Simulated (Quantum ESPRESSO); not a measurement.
# BaF2 (Frankdicksonite): from Born charge to LO-TO splitting

How high does the longitudinal optical mode of BaF2 (Frankdicksonite) lie, given the transverse one, the Born charge and ε∞?

Calculated with Quantum ESPRESSO 7.5; DFT PBE, scalar-relativistic, plane waves, GBRV ultrasoft pseudopotentials.

## (1) The relaxed structure

The structure is cubic, space group Fm-3m (No. 225). Conventional cell: a = 6.272 Å, b = 6.272 Å, c = 6.272 Å, α = 90.00°, β = 90.00°, γ = 90.00°. Ba has 8 F at 2.72 Å nearest. F has 4 Ba at 2.72 Å nearest. Farther neighbours and most contacts between anions are not listed.

Structure file:

```xyz
3
Lattice="-3.1358 0.0000 3.1358 0.0000 3.1358 3.1358 -3.1358 3.1358 0.0000" Properties=species:S:1:pos:R:3 pbc="T T T"
Ba    0.0000    0.0000    0.0000
F    -4.7037    4.7037    4.7037
F    -1.5679    1.5679    1.5679
```

This is the cell after its relaxation at this level of theory, not the database cell from which that began.

## (2) What the response run gave

A linear-response run on the relaxed cell, with the response to an electric field; only its zone-centre results are used. Cutoff 55 Ry, k mesh 8×8×8.

Log:

```text
[banners, grids, parts of the stress and lines that vanish by symmetry left out]
Program PHONON v.7.5
     Reading xml data from directory:

[...]
Exchange-correlation= PBE
                           (   1   4   3   4   0   0   0)
[...]
kinetic-energy cut-off    =      55.0000  Ry
     charge density cut-off    =     440.0000  Ry
     convergence threshold     =      1.0E-18
[...]
Exchange-correlation= PBE
                           (   1   4   3   4   0   0   0)
[...]
q = (   0.0000000   0.0000000   0.0000000 )
     49 Sym.Ops. (with q -> -q+G )
     G cutoff = 1565.4848  (  64767 G-vectors)     FFT grid: ( 60, 60, 60)
     G cutoff =  782.7424  (  22995 G-vectors)  smooth grid: ( 40, 40, 40)
     number of k points=    29
[...]
Mode symmetry, O_h (m-3m)  point group:
[...]
Dielectric constant
[...]
End of electric fields calculation
          Dielectric constant in cartesian axis
          (       2.328616134       0.000000000       0.000000000 )
          (       0.000000000       2.328616134      -0.000000000 )
          (       0.000000000      -0.000000000       2.328616134 )
          Effective charges (d Force / dE) in cartesian axis without acoustic sum rule applied (asr)
           atom    1  Ba    Mean Z*:        2.58226
      Ex  (        2.58226       -0.00000       -0.00000 )
      Ey  (       -0.00000        2.58226        0.00000 )
      Ez  (       -0.00000        0.00000        2.58226 )
           atom    2  F     Mean Z*:       -1.28953
      Ex  (       -1.28953       -0.00000       -0.00000 )
      Ey  (       -0.00000       -1.28953        0.00000 )
      Ez  (       -0.00000       -0.00000       -1.28953 )
           atom    3  F     Mean Z*:       -1.28953
      Ex  (       -1.28953       -0.00000       -0.00000 )
      Ey  (       -0.00000       -1.28953        0.00000 )
      Ez  (        0.00000        0.00000       -1.28953 )
          Effective charges Sum: Mean:        0.00319
[...]
Effective charges (d Force / dE) in cartesian axis with asr applied:
           atom    1  Ba    Mean Z*:        2.58119
[...]
atom    2  F     Mean Z*:       -1.29060
[...]
atom    3  F     Mean Z*:       -1.29060
[...]
Representation #   1 modes #   1   2   3
[...]
End of self-consistent calculation
     Convergence has been achieved
     Representation #   2 modes #   4   5   6
[...]
End of self-consistent calculation
     Convergence has been achieved
     Representation #   3 modes #   7   8   9
[...]
End of self-consistent calculation
     Convergence has been achieved
[...]
Dielectric constant in cartesian axis
          (       2.328616134       0.000000000       0.000000000 )
          (       0.000000000       2.328616134      -0.000000000 )
          (       0.000000000      -0.000000000       2.328616134 )
          Effective charges (d Force / dE) in cartesian axis without acoustic sum rule applied (asr)
           atom    1  Ba    Mean Z*:        2.58226
      Ex  (        2.58226       -0.00000       -0.00000 )
      Ey  (       -0.00000        2.58226        0.00000 )
      Ez  (       -0.00000        0.00000        2.58226 )
           atom    2  F     Mean Z*:       -1.28953
      Ex  (       -1.28953       -0.00000       -0.00000 )
      Ey  (       -0.00000       -1.28953        0.00000 )
      Ez  (       -0.00000       -0.00000       -1.28953 )
           atom    3  F     Mean Z*:       -1.28953
      Ex  (       -1.28953       -0.00000       -0.00000 )
      Ey  (       -0.00000       -1.28953        0.00000 )
      Ez  (        0.00000        0.00000       -1.28953 )
          Effective charges Sum: Mean:        0.00319
[...]
Effective charges (d Force / dE) in cartesian axis with asr applied:
           atom    1  Ba    Mean Z*:        2.58119
[...]
atom    2  F     Mean Z*:       -1.29060
[...]
atom    3  F     Mean Z*:       -1.29060
[...]
q = (    0.000000000   0.000000000   0.000000000 )
[...]
freq (    1) =      -0.010088 [THz] =      -0.336488 [cm-1]
     freq (    2) =      -0.010088 [THz] =      -0.336488 [cm-1]
     freq (    3) =      -0.010088 [THz] =      -0.336488 [cm-1]
     freq (    4) =       4.992093 [THz] =     166.518287 [cm-1]
     freq (    5) =       4.992093 [THz] =     166.518287 [cm-1]
     freq (    6) =       4.992093 [THz] =     166.518287 [cm-1]
     freq (    7) =       6.924450 [THz] =     230.974792 [cm-1]
     freq (    8) =       6.924450 [THz] =     230.974792 [cm-1]
     freq (    9) =       6.924450 [THz] =     230.974792 [cm-1]
[...]
Mode symmetry, O_h (m-3m)  point group:
     freq (   1-   3) =         -0.3  [cm-1]   --> T_1u G_15  G_4- I
     freq (   4-   6) =        166.5  [cm-1]   --> T_1u G_15  G_4- I
     freq (   7-   9) =        231.0  [cm-1]   --> T_2g G_25' G_5+ R

   JOB DONE.
```

| quantity | value |
| --- | --- |
| cell volume Ω (Å³) | 61.670 |
| mass of Ba (u) | 137.327 |
| mass of F (u) | 18.998 |
| Born charge of Ba, raw (e) | 2.582 |
| Born charge of F, raw (e) | -1.290 |
| ε∞ | 2.329 |
| ω(TO) after the sum rule (cm⁻¹) | 166.5 |

## (3) The calculation

The charges must sum to zero over the cell; taking off their mean, 0.001 e, leaves Z* = 2.581 e on Ba. In the polar mode Ba moves against the two F, so the reduced mass is μ = 137.33 × 38.00 / 175.32 = 29.762 u.

A longitudinal wave builds up a field that adds to the restoring force: ω(LO)² = ω(TO)² + 4π Z*² / (μ Ω ε∞), in Hartree atomic units. With μ = 54253 electron masses and Ω = 416.17 bohr³ the second term is 1.5924e-06 Ha², or 76706 cm⁻² (1 Ha = 219474.6 cm⁻¹).

So ω(LO) = √(27726 + 76706) = 323.2 cm⁻¹, and by the Lyddane-Sachs-Teller relation ε₀ = ε∞ (ω(LO)/ω(TO))² = 8.77.

## (4) Check against the program

The analysis program adds the same non-analytic term to the full matrix, here for q along (1 0 0).

Log:

```text
[banners, grids, parts of the stress and lines that vanish by symmetry left out]
[banner, memory and clock lines left out]
Program DYNMAT v.7.5

     Reading Dynamical Matrix from file g.dyn
     ...Force constants read
     ...epsilon and Z* read

     Polarizability (A^3 units)
     multiply by 0.693062 for Clausius-Mossotti correction
         6.520290    0.000000    0.000000
         0.000000    6.520290   -0.000000
         0.000000   -0.000000    6.520290

     IR activities are in (D/A)^2/amu units

# mode   [cm-1]    [THz]      IR
    1     -0.00   -0.0000    0.0000
    2     -0.00   -0.0000    0.0000
[...]
8    230.97    6.9243    0.0000
    9    323.16    9.6881    5.1647

[end of the log left out, with the tail of the file of modes that dynmat.x writes under the same name]
```

ε₀ comes from the program's run without a direction of q.

| quantity | by hand | program |
| --- | --- | --- |
| ω(LO) (cm⁻¹) | 323.2 | 323.2 |
| ε₀ | 8.77 | 8.77 |

## (5) Outcome

| Property | Result |
| --- | --- |
| TO mode | 166.5 cm⁻¹ |
| LO mode | 323.2 cm⁻¹ |
| static dielectric constant | 8.771 |

The LO mode of BaF2 (Frankdicksonite) lies at 323 cm⁻¹, 157 cm⁻¹ above the TO mode; the formula meets the program within 0.1 cm⁻¹, as it must for a cubic crystal with one polar mode. ω(LO)² − ω(TO)² goes with Z*²/ε∞: an error of 5 % in ε∞ would move the LO mode by 5.7 cm⁻¹, and semilocal functionals tend to overestimate ε∞. These are harmonic values at zero temperature, at the volume of this functional, for the structure held cubic; stability elsewhere in the zone is no part of this calculation.

Measured cost of this study's runs, whether or not they are used above (PBE, BaF2, 3 atoms, k-mesh 8×8×8, cutoff 55 Ry), on shared hosts:

| program | run | hardware | runs | wall time |
| --- | --- | --- | --- | --- |
| Quantum ESPRESSO's pw.x | SCF | 4 MPI ranks of Arm Neoverse V2 | 1 | 14 s |
| Quantum ESPRESSO's ph.x | phonons by linear response | 4 MPI ranks of Arm Neoverse V2 | 1 | 3.2 min |
| Quantum ESPRESSO's dynmat.x | zone-centre modes, IR and Raman | 1 thread of Arm Neoverse V2 | 2 | 0.47 s each |

Each time is that of one step. Some steps read the files of earlier runs, which need not all be listed here.

[Host names and launcher messages were left out of these logs when they were recorded.]

[Logs are printed without paths, hosts, clocks, repeated set-up lines and the standing remarks that a program may print on its own settings, such as how far it seeks lower states.]

[Hosts, paths, dates, database ids (printed as entryN), source tags and the programs' standing remarks are cut or masked in the printed files.]
